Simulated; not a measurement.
## The substitutional impurity F_O in Al2O3 (R-3c) at charge +1

How does the lattice of Al2O3 (R-3c) respond to F_O at charge +1, and which states lie at the filling edge? The model is a cell of 80 host atoms with 1 O taken out and 1 F put in.

Calculated with an electronic-structure code; plane-wave PAW DFT, PBEsol; relaxation and single points of a defect supercell at fixed charge in a uniform background.

## 1. The starting structure

The cell holds 80 atoms: 32 Al, 47 O and 1 F. Cell: a = 10.280 Å, b = 10.280 Å, c = 10.280 Å, α = 55.3°, β = 55.3°, γ = 55.3°. It derives from Al2O3 (space group R-3c). Nearest the centre at fractional (0.625, 0.278, 0.472): F49 at 0.00 Å, Al2 at 1.86 Å, Al41 at 1.86 Å, Al53 at 1.97 Å, Al54 at 1.97 Å, O16 at 2.53 Å, O80 at 2.53 Å, O18 at 2.62 Å. The cell carries charge +1.

Structure file:

```xyz
80
Lattice="4.7739 2.7562 8.6765 -4.7739 2.7562 8.6765 0.0000 -5.5124 8.6765" Properties=species:S:1:pos:R:3 pbc="T T T"
Al    0.0000    0.0000    8.4326
Al    0.0000    0.0000   11.0896
Al    0.0000    0.0000    1.9252
Al    0.0000    0.0000    4.5822
O     0.9268   -1.3781    5.4228
O     1.6569    0.1136    7.5920
O    -1.6569   -0.1136    5.4228
O     0.7301    1.4917    5.4228
O    -0.7301   -1.4917    7.5920
O    -0.9268    1.3781    7.5920
Al    0.0000   -2.7562   12.7708
Al    0.0000   -2.7562   15.4279
Al    0.0000   -2.7562    6.2634
Al    0.0000   -2.7562    8.9205
O     0.9268   -4.1343    9.7611
O     1.6569   -2.6426   11.9302
O    -1.6569   -2.8698    9.7611
O     0.7301   -1.2645    9.7611
O    -0.7301   -4.2479   11.9302
O    -0.9268   -1.3781   11.9302
Al   -2.3869    1.3781   12.7708
Al   -2.3869    1.3781   15.4279
Al   -2.3869    1.3781    6.2634
Al   -2.3869    1.3781    8.9205
O    -1.4601    0.0000    9.7611
O    -0.7301    1.4917   11.9302
O    -4.0438    1.2645    9.7611
O    -1.6569    2.8698    9.7611
O    -3.1170   -0.1136   11.9302
O    -3.3137    2.7562   11.9302
Al   -2.3869   -1.3781   17.1091
Al   -2.3869   -1.3781   19.7662
Al   -2.3869   -1.3781   10.6017
Al   -2.3869   -1.3781   13.2588
O    -1.4601   -2.7562   14.0994
O    -0.7301   -1.2645   16.2685
O    -4.0438   -1.4917   14.0994
O    -1.6569    0.1136   14.0994
O    -3.1170   -2.8698   16.2685
O    -3.3137    0.0000   16.2685
Al    2.3869    1.3781   12.7708
Al    2.3869    1.3781   15.4279
Al    2.3869    1.3781    6.2634
Al    2.3869    1.3781    8.9205
O     3.3137    0.0000    9.7611
O     4.0438    1.4917   11.9302
O     0.7301    1.2645    9.7611
O     3.1170    2.8698    9.7611
F     1.6569   -0.1136   11.9302
O     1.4601    2.7562   11.9302
Al    2.3869   -1.3781   17.1091
Al    2.3869   -1.3781   19.7662
Al    2.3869   -1.3781   10.6017
Al    2.3869   -1.3781   13.2588
O     3.3137   -2.7562   14.0994
O     4.0438   -1.2645   16.2685
O     0.7301   -1.4917   14.0994
O     3.1170    0.1136   14.0994
O     1.6569   -2.8698   16.2685
O     1.4601    0.0000   16.2685
Al    0.0000    2.7562   17.1091
Al    0.0000    2.7562   19.7662
Al    0.0000    2.7562   10.6017
Al    0.0000    2.7562   13.2588
O     0.9268    1.3781   14.0994
O     1.6569    2.8698   16.2685
O    -1.6569    2.6426   14.0994
O     0.7301    4.2479   14.0994
O    -0.7301    1.2645   16.2685
O    -0.9268    4.1343   16.2685
Al    0.0000    0.0000   21.4474
Al    0.0000    0.0000   24.1045
Al    0.0000    0.0000   14.9400
Al    0.0000    0.0000   17.5970
O     0.9268   -1.3781   18.4376
O     1.6569    0.1136   20.6068
O    -1.6569   -0.1136   18.4376
O     0.7301    1.4917   18.4376
O    -0.7301   -1.4917   20.6068
O    -0.9268    1.3781   20.6068
```

The host's dielectric constants go in as inputs: (3.30, 3.30, 3.26) for the electrons alone, (9.72, 9.72, 11.81) with the ions, computed on the host (DFPT, PBEsol).

The cell's shortest repeat is 9.5 Å.

## 2. Relaxation, PBEsol

The atoms start from small random displacements, which break the site symmetry. Forces are taken at one point at (¼, ¼, ¼). The cell holds 1 electron fewer than the neutral one, with a uniform background that keeps it neutral on the whole.

Contents of qp1.relax/input.yaml:

```yaml
crystal:
  lattice:
    - [2.38693371, 1.37809682, 4.33826903]
    - [-2.38693371, 1.37809682, 4.33826903]
    - [0.0, -2.75619364, 4.33826903]
  atoms:
    - { symbol: Al, position: [0.64792089, 0.64792089, 0.64792089] }
    - { symbol: Al, position: [0.85207911, 0.85207911, 0.85207911] }
    - { symbol: Al, position: [0.14792089, 0.14792089, 0.14792089] }
    - { symbol: Al, position: [0.35207911, 0.35207911, 0.35207911] }
    - { symbol: O, position: [0.44414023, 0.05585977, 0.75] }
    - { symbol: O, position: [0.94414023, 0.25, 0.55585977] }
    - { symbol: O, position: [0.05585977, 0.75, 0.44414023] }
    - { symbol: O, position: [0.75, 0.44414023, 0.05585977] }
    - { symbol: O, position: [0.25, 0.55585977, 0.94414023] }
    - { symbol: O, position: [0.55585977, 0.94414023, 0.25] }
  supercell: [2, 2, 2]
  defects: [{ substitution: { at: 48, symbol: F } }]
total_charge: 1
basis:
  ecutwfc: 420
  xc_grid: 2
hamiltonian:
  xc: pbesol
kpoints:
  mp_grid: { grid: [1, 1, 1], shift: [0.25, 0.25, 0.25] }
scf:
  occupations: { method: fixed }
  max_iter: 60
output:
  forces: true
  charged_corrections: { epsilon: [3.3, 3.3, 3.26], static_epsilon: [9.72, 9.72, 11.81] }
relax:
  f_tol: 0.01
  max_steps: 80
  random_displacement: { seed: 927 }
checkpoint:
  write: "../qp1.relax.run"
  compress: false
  write_wavefunctions: true
  write_every: 100000
```

On the command line:

```bash
$ dft run input.yaml --threads 2 --pin off --max-ram 3768MiB --backend cpu --events-out ev --progress --plain --runs-dir out
```

Numbers of over 12 decimals in the logs are rounded to 6 here.

Output:

```text
[... repeated set-up lines and file paths are left out, and long positions are rounded to six places ...]
Engine: dft, aarch64-unknown-linux-gnu
Pseudopotentials: kind: paw
Pseudopotential: Al, paw, valence charge 3, recommended cutoff 420 eV (normal), Al.paw
Pseudopotential: O, paw, valence charge 6, recommended cutoff 420 eV (normal), O.paw
Pseudopotential: F, paw, valence charge 7, recommended cutoff 420 eV (normal), F.paw
Functional definition: PBEsol
  exchange = pbesol_x
  correlation = pbesol_c
Crystal: 80 atoms, lattice volume = 684.980 Å³
Basis set: ecut = 420 eV, 13367 PW (Γ), exchange–correlation on 144×144×144 points (8 copies of the dense FFT grid, shifted against one another)
Bands: 272, of which v1, the nominal top of the filled ones, is band 192 counted from 1 (191 counted from 0)
Symmetry: 1 space group operations
k-points: 1
Non-local potential: Al, projectors of the file, l = 0: 2, l = 1: 2, l = 2: 1
Non-local potential: O, projectors of the file, l = 0: 2, l = 1: 2, l = 2: 1
Non-local potential: F, projectors of the file, l = 0: 2, l = 1: 2, l = 2: 1
PAW form: soft (Blöchl's): semilocal exchange-correlation on the pseudo side does not see the compensation charge
PAW frozen core: Al, regenerated for the run's functional, and the local potential with it (the file was generated under x = pbe(κ = 0.804, μ = 0.219515), c = pbe(β = 0.066725))
PAW frozen core: O, regenerated for the run's functional, and the local potential with it (the file was generated under x = pbe(κ = 0.804, μ = 0.219515), c = pbe(β = 0.066725))
PAW frozen core: F, regenerated for the run's functional, and the local potential with it (the file was generated under x = pbe(κ = 0.804, μ = 0.219515), c = pbe(β = 0.066725))
PAW one-centre angular grid: Al, 110 points (default); XC on 64 Gauss nodes
PAW one-centre angular grid: O, 110 points (default); XC on 64 Gauss nodes
PAW one-centre angular grid: F, 110 points (default); XC on 64 Gauss nodes
Initial density: superposition of atomic densities (neutral atoms scaled as one to the charged cell's electrons: chi_scale 0, normalization atom), corrected by the library's trained network
Initial wavefunctions: pseudopotential atomic-orbital guess
Functional: x = pbesol(κ = 0.804, μ = 0.123457), c = pbesol(β = 0.046)
SCF iter   1: F=—  HF=-44074.724394 eV  |F-HF|=—  |Δ(HF+E_count)|=         —  Δρ=1.00e-2  dr2=5.41e-1  ethr=1.77e-3  ⟨swp⟩=6.0  Hψ=865  notcnv=0  defer=78
preconditioner: auto → Resta (q_TF=auto, 2.477 Å⁻¹)  ε∞=3.6  [insulator: Δε(μ)=5.262 eV  Ē_g=17.373 eV  n_scr=174 (ndim 8)  ℏωp=27.8 eV  f_vac=0.000  ε∞_Penn≈3.6]
SCF iter   2: F=—  HF=-44074.580877 eV  |F-HF|=—  |Δ(HF+E_count)|=   1.44e-1  Δρ=1.57e-3  dr2=2.18e-2  ethr=1.41e-4  ⟨swp⟩=2.0  Hψ=422  notcnv=0  defer=78
SCF iter   3: F=—  HF=-44074.578593 eV  |F-HF|=—  |Δ(HF+E_count)|=   2.28e-3  Δρ=8.48e-4  dr2=6.44e-3  ethr=5.68e-6  ⟨swp⟩=3.0  Hψ=342  notcnv=0  defer=78
SCF iter   4: F=—  HF=-44074.577663 eV  |F-HF|=—  |Δ(HF+E_count)|=   9.30e-4  Δρ=2.76e-4  dr2=3.87e-4  ethr=1.68e-6  ⟨swp⟩=2.0  Hψ=390  notcnv=0  defer=78
SCF iter   5: F=—  HF=-44074.578083 eV  |F-HF|=—  |Δ(HF+E_count)|=   4.20e-4  Δρ=1.01e-4  dr2=4.80e-5  ethr=1.01e-7  ⟨swp⟩=2.0  Hψ=464  notcnv=0  defer=78
SCF iter   6: F=—  HF=-44074.578076 eV  |F-HF|=—  |Δ(HF+E_count)|=   6.83e-6  Δρ=2.33e-5  dr2=2.50e-6  ethr=1.25e-8  ⟨swp⟩=2.0  Hψ=388  notcnv=0  defer=78
SCF iter   7: F=-44074.578076 eV  HF=-44074.578076 eV  |F-HF|=3.88e-7  |Δ(HF+E_count)|=   1.37e-7  Δρ=1.07e-5  dr2=5.28e-7  ethr=6.51e-10  ⟨swp⟩=4.0  Hψ=663  notcnv=0
SCF 1 converged in 7 iterations: F = -44074.578076 eV  dr2 = 5.28e-7
  greatest PAW one-centre occupation: 0.930 electrons in one spin orbital (limit 2), on the F atom at site 48 (counted from 0), in its partial waves of l = 0
relax step   1: F+E_penalty+E_count = -44074.57807601 eV  Δ(F+E_penalty+E_count) = +0.000e0 eV  max|allowed force component| = 3.918e0 eV/Å  Δτ_max = 0.0000 Å  (7 SCF iters, dr2 threshold 2.50e-6 eV, accepted)
[... the SCF cycles and remarks between the steps are left out from here to the last step ...]
relax step   2: F+E_penalty+E_count = -44077.87652344 eV  Δ(F+E_penalty+E_count) = -3.298e0 eV  max|allowed force component| = 2.255e0 eV/Å  Δτ_max = 0.0696 Å  (6 SCF iters, dr2 threshold 1.00e-4 eV, accepted)
relax step   3: F+E_penalty+E_count = -44079.80527175 eV  Δ(F+E_penalty+E_count) = -1.929e0 eV  max|allowed force component| = 2.335e-1 eV/Å  Δτ_max = 0.1349 Å  (6 SCF iters, dr2 threshold 1.00e-4 eV, accepted)
relax step   4: F+E_penalty+E_count = -44079.81577830 eV  Δ(F+E_penalty+E_count) = -1.051e-2 eV  max|allowed force component| = 2.176e-2 eV/Å  Δτ_max = 0.0351 Å  (5 SCF iters, dr2 threshold 3.41e-6 eV, accepted)
SCF iter   1: F=—  HF=-44079.815465 eV  |F-HF|=—  |Δ(HF+E_count)|=         —  Δρ=1.21e-4  dr2=1.02e-4  ethr=1.93e-7  ⟨swp⟩=4.0  Hψ=532  notcnv=0  defer=78
SCF iter   2: F=—  HF=-44079.815435 eV  |F-HF|=—  |Δ(HF+E_count)|=   3.04e-5  Δρ=6.21e-5  dr2=2.69e-5  ethr=2.67e-8  ⟨swp⟩=2.0  Hψ=424  notcnv=0  defer=77
SCF iter   3: F=—  HF=-44079.815967 eV  |F-HF|=—  |Δ(HF+E_count)|=   5.32e-4  Δρ=2.50e-5  dr2=3.13e-6  ethr=7.00e-9  ⟨swp⟩=2.0  Hψ=340  notcnv=0  defer=76
SCF iter   4: F=—  HF=-44079.815966 eV  |F-HF|=—  |Δ(HF+E_count)|=   8.01e-7  Δρ=5.34e-6  dr2=1.49e-7  ethr=8.14e-10  ⟨swp⟩=3.0  Hψ=382  notcnv=0  defer=76
SCF iter   5: F=-44079.815966 eV  HF=-44079.815966 eV  |F-HF|=6.82e-9  |Δ(HF+E_count)|=   1.79e-8  Δρ=1.51e-6  dr2=1.11e-8  ethr=2.60e-11  ⟨swp⟩=4.0  Hψ=681  notcnv=0
SCF 5 converged in 5 iterations: F = -44079.815966 eV  dr2 = 1.11e-8
relax step   5: F+E_penalty+E_count = -44079.81596633 eV  Δ(F+E_penalty+E_count) = -1.880e-4 eV  max|allowed force component| = 2.479e-3 eV/Å  Δτ_max = 0.0020 Å  (5 SCF iters, accepted)
NSCF: frozen V_eff on 1 k-points
the band table was solved once a step of the walk had ended and its energy, with any forces and stress, was formed, with the checks that follow a solve (1414 applications of the Hamiltonian). They found nothing against the state; [...]
SCF converged after 5 iterations
Free energy (F): -44079.815966 eV
Harris-Foulkes:  -44079.815966 eV  (|F-HF|=6.82e-9)
Internal energy: -44079.815966 eV  (E = F + TS)
E sigma→0 (E₀):  -44079.815966 eV
Fermi energy:    7.489832 eV
--- Per-component energies (eV) ---
  E_band       = 435.671190
  E_kinetic    = 9441.344413
  E_local      = -16060.959998  (includes V_loc(G=0)·N_el)
  E_nonlocal   = 2635.182922
  E_hartree    = 5924.377477
  E_xc         = -4842.103572
  E_vxc        = -5535.356314  (∫ρ·V_xc dr)
  E_paw        = -21934.514916  (= ΣΔE_a)
  E_vpaw       = -1893.418331  (= ΣTr[D̂ρ^β])
  E_aug_tail   = 0.120689  (compensation charges beyond the density's cutoff)
  E_ewald      = -19245.576406
  E_core_change = 2.313423  (= ΣΔE_core)
  E_smearing   = -0.000000  (= −TS)
  E_closure    = 0.000000  (closes the sum)
  E_deformation_potential = 18.568048  (in the stress; not in F)
  Σ components = -44079.815966   (vs F -44079.815966, Δ=0.00e0)
--- Forces (eV/Å), atoms counted from 1 ---
  atom   1  Al    -0.00034459    -0.00005178     0.00009788
  atom   2  Al     0.00212478    -0.00013273     0.00187797
  [... 13 atoms left out ...]
  atom  16  O     -0.00066617    -0.00053792     0.00013974
  [... 1 atom left out ...]
  atom  18  O     -0.00008066     0.00014373    -0.00084580
  [... 22 atoms left out ...]
  atom  41  Al    -0.00150467    -0.00247897    -0.00197390
  [... 7 atoms left out ...]
  atom  49  F     -0.00094299     0.00065688     0.00044748
  [... 3 atoms left out ...]
  atom  53  Al    -0.00049623    -0.00087675     0.00094463
  atom  54  Al     0.00101005    -0.00038628    -0.00028088
  [... 3 atoms left out ...]
  atom  58  O      0.00004249     0.00035305     0.00049057
  [... 6 atoms left out ...]
  atom  65  O     -0.00053400    -0.00031437    -0.00036412
  [... 14 atoms left out ...]
  atom  80  O      0.00083666     0.00045003    -0.00008420
  max |Σ_I F_I| component: 1.96e-5 eV/Å
--- Charged-cell corrections in eV (Makov–Payne, q = +1.000 e, ε = [9.720, 9.720, 11.810]) ---
  F (periodic)     = -44079.815966  (uncorrected; the corrections below are reported, never added to it)
  E_corr1          = +0.227441  (monopole, q²α_M/2ε̄L, of the cell on which ε is isotropic)
  F Makov-Payne    = -44079.588525  (F + E_corr1; no measured alignment; for a localised charge, not one spread in a band: unchecked)
  no potential alignment in this run, which stands beside a crystal: run the host's input off dft write-host-input, and read the two finished runs by dft place-levels (neither reads a slab, a wire or a sheet, whose cell leaves a vacuum)
--- Band table (eV) ---
  k-point 0: bands = ["-16.4564", "-11.4602", "-10.9582", "-10.5749", [... 264 left out ...] "20.4785", "20.5416", "20.5855", "20.6845"]
--- Relaxed structure (5 steps of the walk, 5 accepted, 0 SCFs on fresh bases) ---
  F+E_penalty+E_count = -44079.81596633 eV   max|allowed force component| = 2.479e-3 eV/Å
  atoms:
    - { symbol: Al, position: [0.321956, 0.322325, 0.322683] }
    - { symbol: Al, position: [0.410775, 0.435400, 0.421686] }
    [... 13 atoms left out ...]
    - { symbol: O, position: [0.475082, 0.126488, 0.771643] }
    [... 1 atom left out ...]
    - { symbol: O, position: [0.376603, 0.222560, 0.528036] }
    [... 22 atoms left out ...]
    - { symbol: Al, position: [0.837411, 0.328503, 0.314785] }
    [... 7 atoms left out ...]
    - { symbol: F, position: [0.624097, 0.289969, 0.460203] }
    [... 3 atoms left out ...]
    - { symbol: Al, position: [0.568996, 0.061704, 0.581580] }
    - { symbol: Al, position: [0.679183, 0.168608, 0.688479] }
    [... 3 atoms left out ...]
    - { symbol: O, position: [0.871575, 0.222155, 0.527631] }
    [... 6 atoms left out ...]
    - { symbol: O, position: [0.722723, 0.525946, 0.374583] }
    [... 14 atoms left out ...]
    - { symbol: O, position: [0.773095, 0.978542, 0.623704] }
```

The job ended after 68 s (2 threads of Arm Neoverse V2, shared host; peak memory 1.4 GiB).

Step by step:

```csv
step,energy less that of the first step (eV),largest force component (eV/Å)
1,0.0000,3.9178
2,-3.2984,2.2550
3,-5.2272,0.2335
4,-5.2377,0.0218
5,-5.2379,0.0025
```

The atoms that moved most (Å, from the sites as typed, ahead of the random displacement, the mean shift of all atoms taken out):

```csv
atom,dx,dy,dz,length
Al41,0.045,0.107,0.083,0.143
Al2,-0.115,0.015,-0.083,0.143
F49,-0.059,0.103,0.000,0.119
Al53,0.037,-0.082,-0.077,0.119
Al54,0.053,-0.073,0.077,0.119
O16,0.010,0.054,-0.009,0.056
O80,-0.052,0.019,0.009,0.056
O77,0.021,-0.039,-0.019,0.049
```

The largest force component ends at 0.0025 eV/Å, within the tolerance of 0.01 eV/Å. The energy fell by 5.24 eV, counted from the randomly displaced start.

Neighbours of F49 at the end:

```csv
atom,distance (Å)
Al41,1.946
Al2,1.946
Al53,2.182
Al54,2.182
O80,2.579
O16,2.579
O18,2.622
O58,2.622
O47,2.653
O65,2.653
```

[end of part 1 of 2]

[Logs are printed without paths, hosts, clocks, repeated set-up lines and the standing remarks that a program may print on its own settings, such as how far it seeks lower states.]

[Hosts, paths, dates, database ids (printed as entryN), source tags and the programs' standing remarks are cut or masked in the printed files.]

[A defect's name tells the site on which it was built; relaxed atoms can leave that site.]

[For some hosts the program warned that the k-mesh of the response run may be too coarse for force constants and the static dielectric constant; such warnings are not shown here.]
